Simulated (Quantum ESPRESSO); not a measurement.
```
! title: Bands by layer and vacuum level of monolayer CrBr2
! method: DFT, PBEsol, plane waves, ultrasoft GBRV pseudopotentials, scalar-relativistic
! program: Quantum ESPRESSO 7.5
! settings of one run: cutoff 544.2 eV, 12×12×1 k-mesh, fd occupations, smearing width 0.05 eV, gbrv-pbesol-1.5, 23 bands, photon energies (21.2, 60, 400, 1486.7, 5950) eV, gaussian fwhm 0.1 eV, lorentzian fwhm at zero 0.1 eV, lorentzian slope 0.08 eV per eV, sample temperature 300 K, light unpolarised, analyser angle 54.7 deg from the beam (unpolarised) or the polarisation (linear), emission gaussian fwhm 0.3 eV, emission angle 30 deg from the normal, DOS method Gaussian, starting moments 0 3 0 μB
! notes: The affinity uses the Kohn–Sham gap, which is too small, so the true affinity is lower and the true ionisation potential usually higher.
! ionisation potential: 4.95 eV
! electron affinity (Kohn–Sham): 4.39 eV
CELL_PARAMETERS angstrom
4.16837 0.00000 0.00000
2.55970 3.28987 0.00000
0.00000 0.00000 18.01608
ATOMIC_POSITIONS crystal
Br 0.53137 0.53137 0.57888
Cr 0.90295 0.90295 0.50000
Br 0.27453 0.27453 0.42112
```

Measured cost of this study's runs, whether or not they are used above (CrBr2, 3 atoms, cutoff 544.2 eV), on shared hosts:

| program | run | level | k-mesh | hardware | runs | wall time |
| --- | --- | --- | --- | --- | --- | --- |
| Quantum ESPRESSO's pw.x | SCF | PBEsol, spin-polarised | 8×8×4 | 4 MPI ranks of Arm Neoverse V1 | 1 | 55 s |
| Quantum ESPRESSO's pw.x | relaxation of atoms | PBEsol+D3(BJ), spin-polarised | 10×10×1 | 4 MPI ranks of Arm Neoverse V1 | 1 | 18 min |
| Quantum ESPRESSO's pw.x | SCF | PBEsol, spin-polarised | 12×12×1 | 4 MPI ranks of Arm Neoverse V1 | 2 | 3.2 min each |
| Quantum ESPRESSO's pp.x and average.x | post-processing | PBEsol | 12×12×1 | 1 thread of Arm Neoverse V1 | 2 | 2.3 s each |
| Quantum ESPRESSO's projwfc.x | projections | PBEsol | 12×12×1 | 4 MPI ranks of Arm Neoverse V1 | 2 | 2.2 s each |
| Quantum ESPRESSO's pw.x | bands at fixed density | PBEsol, spin-polarised | – | 4 MPI ranks of Arm Neoverse V1 | 1 | 1.8 min |

Each time is that of one step. Some steps read the files of earlier runs, which need not all be listed here.

[Logs are printed without paths, hosts, clocks, repeated set-up lines and the standing remarks that a program may print on its own settings, such as how far it seeks lower states.]

[Hosts, paths, dates, database ids (printed as entryN), source tags and the programs' standing remarks are cut or masked in the printed files.]

[Maps of the electrostatic potential energy from the unnamed code leave out the sawtooth potential of an applied field or a dipole correction, so their vacuum need not be flat; work functions include it.]
